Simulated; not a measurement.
## BAs (F-43m): zone-centre modes under pressure

Wanted: Grüneisen parameters and pressure coefficients of the modes of BAs (F-43m).

Calculated with an electronic-structure code; DFT PBE, scalar-relativistic, plane waves, PAW; PAW set soft_1.

## Step 1: The starting structure

Symmetry: F-43m, No. 216, cubic system. The conventional cell has a = 4.777 Å, b = 4.777 Å, c = 4.777 Å, α = 90.00°, β = 90.00°, γ = 90.00°. Nearest to B lie 4 As at 2.07 Å. Nearest to As lie 4 B at 2.07 Å. Farther neighbours are not listed.

## Step 2: Relaxation

The cell and atoms are relaxed, since residual forces and stress would shift the frequencies.

input.yaml reads:

```yaml
crystal:
  lattice:
    - [0.0, 2.3885, 2.3885]
    - [2.3885, 0.0, 2.3885]
    - [2.3885, 2.3885, 0.0]
  atoms:
    - { symbol: B, position: [0.0, 0.0, 0.0] }
    - { symbol: As, position: [0.75, 0.75, 0.75] }
kpoints:
  mp_grid: { grid: [10, 10, 10] }
hamiltonian:
  xc: pbe
  pseudopotentials: { kind: paw, paw: { folder: soft_1 } }
scf:
  occupations: { method: gaussian, width: 0.02 }
output:
  forces: true
  stress: true
  eigenvalues: true
  write_density: true
  write_potential: true
  elf: true
  volumetric_format: npy
relax:
  adjacent_minimum: "off"
  f_tol: 0.005
  max_steps: 80
  cell: { stress_tol: 0.05 }
```

The run is started by

```
> dft run input.yaml --threads 4 --pin off --max-ram 10240MiB --backend cpu --events-out ev --progress --plain --runs-dir out
```

Numbers of over 12 decimals in the logs are rounded to 6 here.

The log of the run:

```text
Engine: dft, aarch64-unknown-linux-gnu
Pseudopotentials: kind: paw
Pseudopotential: B, paw, valence charge 3, recommended cutoff 420 eV (normal), soft_1/B.paw
Pseudopotential: As, paw, valence charge 15, recommended cutoff 420 eV (normal), soft_1/As.paw
Functional definition: PBE
  parameter kappa = 0.804
  parameter beta = 0.066725
  exchange = pbe_x(kappa = kappa, mu = beta*pi^2/3)
  correlation = pbe_c(beta = beta)
Crystal: 2 atoms, lattice volume = 27.252 Å³
Basis set: ecut = 420 eV, 531 PW (Γ), exchange–correlation on 48×48×48 points (8 copies of the dense FFT grid, shifted against one another)
Bands: 13, of which v1, the nominal top of the filled ones, is band 9 counted from 1 (8 counted from 0)
Symmetry: 24 space group operations
Space group: F-43m (ITA 216), of the structure as read, at distance tolerance 3.0e-5 Å
k-points: 47 of 1000 (time reversal used)
Non-local potential: B, projectors of the file, l = 0: 2, l = 1: 2, l = 2: 1
Non-local potential: As, projectors of the file, l = 0: 2, l = 1: 2, l = 2: 3, l = 3: 1
PAW form: soft (Blöchl's): semilocal exchange-correlation on the pseudo side does not see the compensation charge
PAW one-centre angular grid: B, 110 points (default); XC on 64 Gauss nodes
PAW one-centre angular grid: As, 590 points (default); XC on 64 Gauss nodes
Initial density: superposition of atomic densities (chi_scale 0.1, normalization cell, long waves kept (reshape's long-wave potential 0.00 eV rms))
Initial wavefunctions: pseudopotential atomic-orbital guess
Functional: x = pbe(κ = 0.804, μ = 0.219515), c = pbe(β = 0.066725)
SCF iter   1: F=—  HF=-5012.743948 eV  |F-HF|=—  |Δ(HF+E_count)|=         —  Δρ=7.79e-2  dr2=2.15e0  ethr=3.10e-3  ⟨swp⟩=5.7  Hψ=3449  notcnv=0
preconditioner: auto → none  [insulator: Δε(μ)=1.741 eV  Ē_g=12.442 eV  σ=0.020 eV  W_gap=1.00  n_scr=8 (ndim 8)  ℏωp=20.1 eV  f_vac=0.000  D(μ)=0.00/eV (n_scr^D=0)  ε∞_Penn≈3.6]
SCF iter   2: F=—  HF=-5012.138143 eV  |F-HF|=—  |Δ(HF+E_count)|=   6.06e-1  Δρ=2.58e-2  dr2=1.57e-1  ethr=3.10e-3  ⟨swp⟩=3.0  Hψ=1421  notcnv=0
SCF iter   3: F=—  HF=-5012.107638 eV  |F-HF|=—  |Δ(HF+E_count)|=   3.05e-2  Δρ=1.12e-2  dr2=2.31e-2  ethr=8.70e-4  ⟨swp⟩=2.6  Hψ=1077  notcnv=0
SCF iter   4: F=—  HF=-5012.107522 eV  |F-HF|=—  |Δ(HF+E_count)|=   1.16e-4  Δρ=4.58e-3  dr2=4.49e-3  ethr=1.28e-4  ⟨swp⟩=3.0  Hψ=1091  notcnv=0
SCF iter   5: F=—  HF=-5012.106737 eV  |F-HF|=—  |Δ(HF+E_count)|=   7.85e-4  Δρ=1.01e-3  dr2=2.06e-4  ethr=2.50e-5  ⟨swp⟩=3.0  Hψ=1219  notcnv=0
SCF iter   6: F=—  HF=-5012.106752 eV  |F-HF|=—  |Δ(HF+E_count)|=   1.53e-5  Δρ=1.26e-4  dr2=2.99e-6  ethr=1.15e-6  ⟨swp⟩=2.9  Hψ=1059  notcnv=0
SCF iter   7: F=—  HF=-5012.106754 eV  |F-HF|=—  |Δ(HF+E_count)|=   1.84e-6  Δρ=7.80e-6  dr2=1.19e-8  ethr=5.56e-10  ⟨swp⟩=6.6  Hψ=3885  notcnv=0
SCF iter   8: F=-5012.106754 eV  HF=-5012.106754 eV  |F-HF|=9.09e-12  |Δ(HF+E_count)|=   2.23e-8  Δρ=4.75e-7  dr2=5.76e-11  ethr=6.63e-11  ⟨swp⟩=4.9  Hψ=3010  notcnv=0
SCF 1 converged in 8 iterations: F = -5012.106754 eV  dr2 = 5.76e-11
  greatest PAW one-centre occupation: 0.999 electrons in one spin orbital (limit 2), on the As atom at site 1 (counted from 0), in its partial waves of l = 2
relax step   1: F+E_penalty+E_count = -5012.10675410 eV  Δ(F+E_penalty+E_count) = +0.000e0 eV  max|allowed force component| = 2.515e-16 eV/Å  Δτ_max = 0.0000 Å  P = +2.769 GPa  Ω = 27.252 Å³  (8 SCF iters, dr2 threshold 1.00e-7 eV, accepted)
Crystal: 2 atoms, lattice volume = 27.650 Å³
Basis set: ecut = 420 eV, 537 PW (Γ), exchange–correlation on 48×48×48 points (8 copies of the dense FFT grid, shifted against one another)
Initial density: handed on by an earlier stage of this run
Initial wavefunctions: those handed on with the density
iter 1 solved again at ethr=1.13e-5 eV; its pass at ethr=3.10e-3 eV (dr2=2.03e-3 eV) is discarded
SCF iter   1: F=—  HF=-5012.111496 eV  |F-HF|=—  |Δ(HF+E_count)|=         —  Δρ=2.21e-3  dr2=2.02e-3  ethr=1.13e-5  ⟨swp⟩=1.8  Hψ=3923  notcnv=0
preconditioner: auto → none  [insulator: Δε(μ)=1.187 eV  Ē_g=12.298 eV  σ=0.020 eV  W_gap=1.00  n_scr=8 (ndim 8)  ℏωp=20.0 eV  f_vac=0.002  D(μ)=0.00/eV (n_scr^D=0)  ε∞_Penn≈3.6]
SCF iter   2: F=—  HF=-5012.110908 eV  |F-HF|=—  |Δ(HF+E_count)|=   5.88e-4  Δρ=5.18e-4  dr2=9.60e-5  ethr=1.12e-5  ⟨swp⟩=2.0  Hψ=948  notcnv=0
SCF iter   3: F=—  HF=-5012.110890 eV  |F-HF|=—  |Δ(HF+E_count)|=   1.85e-5  Δρ=1.96e-4  dr2=1.25e-5  ethr=5.33e-7  ⟨swp⟩=2.6  Hψ=967  notcnv=0
SCF iter   4: F=—  HF=-5012.110892 eV  |F-HF|=—  |Δ(HF+E_count)|=   2.39e-6  Δρ=6.15e-5  dr2=1.36e-6  ethr=6.97e-8  ⟨swp⟩=2.2  Hψ=1042  notcnv=0
SCF iter   5: F=-5012.110892 eV  HF=-5012.110892 eV  |F-HF|=5.34e-8  |Δ(HF+E_count)|=   2.18e-7  Δρ=1.39e-5  dr2=4.36e-8  ethr=1.11e-9  ⟨swp⟩=8.9  Hψ=4246  notcnv=0
SCF 2 converged in 5 iterations: F = -5012.110892 eV  dr2 = 4.36e-8
  Residual-converged pass: ⟨swp⟩=1.0  Hψ=800  notcnv=0  max |occ|·‖R‖ = 7.1e-9 eV (tolerance 1.0e-8 eV)  dr2=4.36e-8  dr2_onsite=8.37e-9  max |Δocc| = 0.0e0
relax step   2: F+E_penalty+E_count = -5012.11089219 eV  Δ(F+E_penalty+E_count) = -4.138e-3 eV  max|allowed force component| = 2.024e-17 eV/Å  Δτ_max = 0.0000 Å  P = +0.751 GPa  Ω = 27.650 Å³  energy of the carried Pulay correction = -2.022e-4 eV  (5 SCF iters, dr2 threshold 2.00e-7 eV, accepted)
Crystal: 2 atoms, lattice volume = 27.801 Å³
iter 1 solved again at ethr=1.58e-6 eV; its pass at ethr=3.10e-3 eV (dr2=2.84e-4 eV) is discarded
SCF iter   1: F=—  HF=-5012.111263 eV  |F-HF|=—  |Δ(HF+E_count)|=         —  Δρ=8.19e-4  dr2=2.82e-4  ethr=1.58e-6  ⟨swp⟩=2.0  Hψ=3842  notcnv=0
preconditioner: auto → none  [insulator: Δε(μ)=1.200 eV  Ē_g=12.254 eV  σ=0.020 eV  W_gap=1.00  n_scr=8 (ndim 8)  ℏωp=19.9 eV  f_vac=0.002  D(μ)=0.00/eV (n_scr^D=0)  ε∞_Penn≈3.6]
SCF iter   2: F=—  HF=-5012.111183 eV  |F-HF|=—  |Δ(HF+E_count)|=   8.01e-5  Δρ=1.97e-4  dr2=1.41e-5  ethr=1.57e-6  ⟨swp⟩=2.0  Hψ=783  notcnv=0
SCF iter   3: F=—  HF=-5012.111180 eV  |F-HF|=—  |Δ(HF+E_count)|=   3.56e-6  Δρ=7.54e-5  dr2=1.87e-6  ethr=7.81e-8  ⟨swp⟩=2.6  Hψ=960  notcnv=0
SCF iter   4: F=—  HF=-5012.111180 eV  |F-HF|=—  |Δ(HF+E_count)|=   4.51e-7  Δρ=2.44e-5  dr2=2.16e-7  ethr=1.04e-8  ⟨swp⟩=2.4  Hψ=1048  notcnv=0
SCF iter   5: F=-5012.111180 eV  HF=-5012.111180 eV  |F-HF|=9.05e-9  |Δ(HF+E_count)|=   4.41e-8  Δρ=5.62e-6  dr2=7.30e-9  ethr=1.11e-9  ⟨swp⟩=8.0  Hψ=3668  notcnv=0
SCF 3 converged in 5 iterations: F = -5012.111180 eV  dr2 = 7.30e-9
relax step   3: F+E_penalty+E_count = -5012.11118016 eV  Δ(F+E_penalty+E_count) = -2.880e-4 eV  max|allowed force component| = 7.112e-17 eV/Å  Δτ_max = 0.0000 Å  P = +0.023 GPa  Ω = 27.801 Å³  energy of the carried Pulay correction = -2.782e-4 eV  (5 SCF iters, dr2 threshold 2.00e-7 eV, accepted)
Initial wavefunctions: pseudopotential atomic-orbital guess (no wavefunctions were taken with the density)
iter 1 solved again at ethr=4.14e-8 eV; its pass at ethr=3.10e-3 eV (dr2=7.45e-6 eV) is discarded
SCF iter   1: F=—  HF=-5012.111476 eV  |F-HF|=—  |Δ(HF+E_count)|=         —  Δρ=3.63e-5  dr2=5.49e-8  ethr=4.14e-8  ⟨swp⟩=3.0  Hψ=5128  notcnv=0
preconditioner: auto → none  [insulator: Δε(μ)=1.204 eV  Ē_g=12.253 eV  σ=0.020 eV  W_gap=1.00  n_scr=8 (ndim 8)  ℏωp=19.9 eV  f_vac=0.001  D(μ)=0.00/eV (n_scr^D=0)  ε∞_Penn≈3.6]
SCF iter   2: F=—  HF=-5012.111476 eV  |F-HF|=—  |Δ(HF+E_count)|=   6.33e-7  Δρ=1.89e-5  dr2=1.69e-8  ethr=3.05e-10  ⟨swp⟩=2.0  Hψ=1033  notcnv=0
SCF iter   3: F=—  HF=-5012.111476 eV  |F-HF|=—  |Δ(HF+E_count)|=   7.05e-8  Δρ=4.11e-6  dr2=2.45e-9  ethr=9.37e-11  ⟨swp⟩=2.0  Hψ=799  notcnv=0
SCF iter   4: F=—  HF=-5012.111476 eV  |F-HF|=—  |Δ(HF+E_count)|=   1.89e-9  Δρ=6.56e-7  dr2=4.68e-11  ethr=1.36e-11  ⟨swp⟩=2.0  Hψ=1027  notcnv=0
SCF iter   5: F=-5012.111476 eV  HF=-5012.111476 eV  |F-HF|=5.46e-12  |Δ(HF+E_count)|=  1.06e-10  Δρ=1.30e-7  dr2=1.85e-12  ethr=1.00e-12  ⟨swp⟩=5.0  Hψ=2243  notcnv=0
SCF 4 converged in 5 iterations: F = -5012.111476 eV  dr2 = 1.85e-12
relax step   4: F+E_penalty+E_count = -5012.11147593 eV  Δ(F+E_penalty+E_count) = -2.958e-4 eV  max|allowed force component| = 4.973e-17 eV/Å  Δτ_max = 0.0000 Å  P = +0.038 GPa  Ω = 27.801 Å³  stress off target by 3.82e-2 GPa  SCF on the basis re-selected at this cell (its energy is not comparable with the rows above)  (5 SCF iters)
basis re-selected at this cell: Δ(F+E_penalty+E_count) = -2.958e-4 eV, ΔP = +0.015 GPa vs the last step (what re-selecting the basis moved, of the pressure what is left beyond the Pulay correction that the steps carried, after the strain that the cell walked since its last selection, with what the two solves' SCF thresholds leave and, on support functions, any second-order correction that the steps lacked; it is no m [...]
SCF converged after 5 iterations
Free energy (F): -5012.111476 eV
Harris-Foulkes:  -5012.111476 eV  (|F-HF|=5.46e-12)
Internal energy: -5012.111476 eV  (E = F + TS)
E sigma→0 (E₀):  -5012.111476 eV
Fermi energy:    10.995227 eV
--- Per-component energies (eV) ---
  E_band       = -222.662040
  E_kinetic    = 146.038039
  E_local      = -1972.222318  (includes V_loc(G=0)·N_el)
  E_nonlocal   = -384.212829
  E_hartree    = 1108.102324
  E_xc         = -103.049131
  E_vxc        = -112.241295  (∫ρ·V_xc dr)
  E_paw        = -2092.422568  (= ΣΔE_a)
  E_vpaw       = -116.228323  (= ΣTr[D̂ρ^β])
  E_aug_tail   = -0.000005  (compensation charges beyond the density's cutoff)
  E_ewald      = -1714.344987
  E_smearing   = -0.000000  (= −TS)
  E_closure    = 0.000000  (closes the sum)
  Σ components = -5012.111476   (vs F -5012.111476, Δ=0.00e0)
--- Forces (eV/Å), atoms counted from 1 ---
  atom   1  B     -0.00000000    -0.00000000     0.00000000
  atom   2  As     0.00000000     0.00000000     0.00000000
  max |Σ_I F_I| component: 1.04e-16 eV/Å
--- Stress (GPa, compression-positive) ---
        0.038236      -0.000000       0.000000
       -0.000000       0.038236       0.000000
       -0.000000       0.000000       0.038236
  P = ⅓ Tr σ = 0.0382 GPa (0.382 kbar)
--- Band table (eV; the first three rows and the last of 47) ---
  k-point 0: bands = [... 5 lower, -4.8277, 10.3932, 10.3932, 10.3932, 13.6481, 13.6481, 13.6481, 14.8107]
  k-point 1: bands = [... 5 lower, -4.6666, 9.0096, 10.0989, 10.0989, 13.7484, 14.0370, 14.0370, 15.7355]
  k-point 2: bands = [... 5 lower, -4.1919, 6.6790, 9.5360, 9.5360, 13.5011, 14.7448, 14.7448, 17.4083]
  k-point 46: bands = [... 5 lower, -0.6183, 2.3775, 5.1575, 5.4088, 14.9153, 15.1999, 18.1040, 18.2402]
--- Relaxed structure (3 steps of the walk, 3 accepted, 1 SCFs on fresh bases) ---
  F+E_penalty+E_count = -5012.11147593 eV   max|allowed force component| = 4.973e-17 eV/Å   (the final SCF, on the basis selected at the relaxed cell)
  cell:  # Å, volume = 27.8012 Å³
    - [0, 2.404425, 2.404425]
    - [2.404425, 0, 2.404425]
    - [2.404425, 2.404425, 0]
  atoms:
    - { symbol: B, position: [0, 0, 0] }
    - { symbol: As, position: [0.75, 0.75, 0.75] }
```

Elapsed: 2.7 s, on 4 threads of Arm Neoverse V1, shared host; peak memory 0.32 GiB; 9.6 s of CPU time.

The steps of the relaxation:

| step | energy less that of the first step (eV) | largest force component (eV/Å) | pressure (GPa) | volume (Å³) |
| --- | --- | --- | --- | --- |
| 1 | 0.0000 | 0.0000 | 2.77 | 27.25 |
| 2 | -0.0041 | 0.0000 | 0.75 | 27.65 |
| 3 | -0.0044 | 0.0000 | 0.02 | 27.80 |
| 4* | -0.0047 | 0.0000 | 0.04 | 27.80 |

Relaxation steps marked * repeat the geometry before them on a plane-wave basis chosen anew for their cell, so energy and pressure can jump there.

The run keeps the 24 symmetry operations that it works with, so distortions that break them were not tested.

| conventional cell, symmetrised | before | after | change |
| --- | --- | --- | --- |
| a (Å) | 4.777 | 4.809 | +0.7 % |
| b (Å) | 4.777 | 4.809 | +0.7 % |
| c (Å) | 4.777 | 4.809 | +0.7 % |
| volume (Å³/atom) | 13.63 | 13.90 | +2.0 % |

Final coordinates:

```xyz
2
Lattice="0.0000 2.4044 2.4044 2.4044 0.0000 2.4044 2.4044 2.4044 0.0000" Properties=species:S:1:pos:R:3 pbc="T T T"
B     0.0000    0.0000    0.0000
As    3.6066    3.6066    3.6066
```

This step gave:

```
pressure          : 0.03824 GPa
gap on the k-mesh : 1.204 eV
volume per atom   : 13.90 Å³
```

ELF in the ac plane of a cell with a along [110], b along [-110] and c along [001] of the cube at fractional y = 0.500, with atoms of B and As within 0.2 Å of it. It is the smooth field of the valence electrons, not physical close to the nuclei.

Values, 7 rows by 16 columns, each cell a mean:
```
0.49 0.49 0.33 0.11 0.07 0.23 0.45 0.50 0.49 0.49 0.33 0.11 0.07 0.23 0.45 0.50
0.12 0.41 0.61 0.46 0.39 0.59 0.53 0.19 0.12 0.41 0.61 0.46 0.39 0.59 0.53 0.19
0.41 0.68 0.85 0.64 0.52 0.83 0.78 0.49 0.41 0.68 0.85 0.64 0.52 0.83 0.78 0.49
0.42 0.58 0.62 0.21 0.10 0.50 0.63 0.47 0.42 0.58 0.62 0.21 0.10 0.50 0.63 0.47
0.05 0.16 0.37 0.51 0.53 0.44 0.23 0.08 0.05 0.16 0.37 0.51 0.53 0.44 0.23 0.08
0.02 0.04 0.11 0.21 0.24 0.15 0.06 0.03 0.02 0.04 0.11 0.21 0.24 0.15 0.06 0.03
0.26 0.17 0.07 0.04 0.04 0.05 0.13 0.24 0.26 0.17 0.07 0.04 0.04 0.05 0.13 0.24
```
Columns run along a (6.8 Å), rows up along c (4.8 Å), edges of the conventional cell, whose origin can differ from the input's. Atoms in or near the plane, at fractional coordinates: B at (0.75, 0.50), B at (0.25, 0.50), As at (0.50, 0.75), As at (0.00, 0.75).

Electrostatic potential energy in the ac plane of a cell with a along [110], b along [-110] and c along [001] of the cube at fractional y = 0.500, with atoms of B and As within 0.2 Å of it. With pseudopotentials it is smooth inside the atoms' cores, unlike the true potential.

Values in eV, 7 rows by 16 columns, each cell a mean:
```
 -2  -1   8  12  12  10   2  -2  -2  -1   8  12  12  10   2  -2
 20   2  -1  10  11   5  -5  16  20   2  -1  10  11   5  -5  16
  3  -3   1  -7 -11   0  -2   0   3  -3   1  -7 -11   0  -2   0
  8   9  -2 -28 -30 -13   7   9   8   9  -2 -28 -30 -13   7   9
 13  12   9   1  -2   7  12  13  13  12   9   1  -2   7  12  13
 13  13  13  12  12  12  13  13  13  13  13  12  12  12  13  13
 11  12  12  13  13  13  12  11  11  12  12  13  13  13  12  11
```
Columns run along a (6.8 Å; values clipped at the 3rd and 97th percentile), rows up along c (4.8 Å), edges of the conventional cell, whose origin can differ from the input's. Atoms in or near the plane, at fractional coordinates: B at (0.75, 0.50), B at (0.25, 0.50), As at (0.50, 0.75), As at (0.00, 0.75).

Valence density in the ac plane of a cell with a along [110], b along [-110] and c along [001] of the cube at fractional y = 0.500, with atoms of B and As within 0.2 Å of it. It is the smooth field of the valence electrons, not physical close to the nuclei.

Values in e/Å³, 7 rows by 16 columns, each cell a mean:
```
 2  1  0  0  0  0  0  1  2  1  0  0  0  0  0  1
25  4  1  0  0  0  1 16 25  4  1  0  0  0  1 16
 5  1  1  1  1  1  1  4  5  1  1  1  1  1  1  4
 0  0  1  1  1  1  0  0  0  0  1  1  1  1  0  0
 0  0  0  0  0  0  0  0  0  0  0  0  0  0  0  0
 0  0  0  0  0  0  0  0  0  0  0  0  0  0  0  0
 0  0  0  0  0  0  0  0  0  0  0  0  0  0  0  0
```
Columns run along a (6.8 Å), rows up along c (4.8 Å), edges of the conventional cell, whose origin can differ from the input's. Atoms in or near the plane, at fractional coordinates: B at (0.75, 0.50), B at (0.25, 0.50), As at (0.50, 0.75), As at (0.00, 0.75).

In this step the volume went from 13.63 to 13.90 Å³/atom.

## Step 3: Tight relaxation

Phonons need small forces and stress, so the relaxation is finished with tight tolerances on 12×12×12 k points.

input.yaml reads:

```yaml
crystal:
  lattice:
    - [0.0, 2.4044247869, 2.4044247869]
    - [2.4044247869, 0.0, 2.4044247869]
    - [2.4044247869, 2.4044247869, 0.0]
  atoms:
    - { symbol: B, position: [0.0, 0.0, 0.0] }
    - { symbol: As, position: [0.75, 0.75, 0.75] }
kpoints:
  mp_grid: { grid: [12, 12, 12] }
hamiltonian:
  xc: pbe
  pseudopotentials: { kind: paw, paw: { folder: soft_1 } }
scf:
  occupations: { method: fixed }
output:
  forces: true
  stress: true
  eigenvalues: true
relax:
  adjacent_minimum: "off"
  f_tol: 0.001
  max_steps: 60
  cell: { stress_tol: 0.01 }
```

The log of the run:

```text
[...]
Crystal: 2 atoms, lattice volume = 27.801 Å³
Basis set: ecut = 420 eV, 537 PW (Γ), exchange–correlation on 48×48×48 points (8 copies of the dense FFT grid, shifted against one another)
Bands: 13, of which v1, the nominal top of the filled ones, is band 9 counted from 1 (8 counted from 0)
Symmetry: 24 space group operations
[...]
k-points: 72 of 1728 (time reversal used)
[...]
k-point 71: bands = [... 5 lower, -0.6068, 2.4289, 5.0302, 5.3202, 15.6488, 16.2166, 17.1596, 17.3075]
--- Relaxed structure (3 steps of the walk, 3 accepted, 1 SCFs on fresh bases) ---
[...]
cell:  # Å, volume = 27.8095 Å³
    - [0, 2.404664, 2.404664]
    - [2.404664, 0, 2.404664]
    - [2.404664, 2.404664, 0]
  atoms:
    - { symbol: B, position: [0, 0, 0] }
    - { symbol: As, position: [0.75, 0.75, 0.75] }
[key lines of the parts left out:]
SCF converged after 5 iterations
Free energy (F): -5012.111814 eV
Fermi energy:    10.388452 eV
P = ⅓ Tr σ = -0.0001 GPa (-0.001 kbar)
```

Wall time 3.4 s (4 threads); peak memory 0.33 GiB; 12 s of CPU time.

Little changed from the start: no atom moved by 0.005 Å and no cell edge by 0.1 %.

This step gave:

```yaml
pressure: -5.96e-5 GPa
gap_on_the_k_mesh: 1.213 eV
```

The forces vanish by symmetry and the pressure is 0.000 GPa, within the tolerances set. The cell now holds 13.90 Å³/atom.

(Continued in part 2 of 3.)

[Logs are printed without paths, hosts, clocks, repeated set-up lines and the standing remarks that a program may print on its own settings, such as how far it seeks lower states.]

[Hosts, paths, dates, database ids (printed as entryN), source tags and the programs' standing remarks are cut or masked in the printed files.]
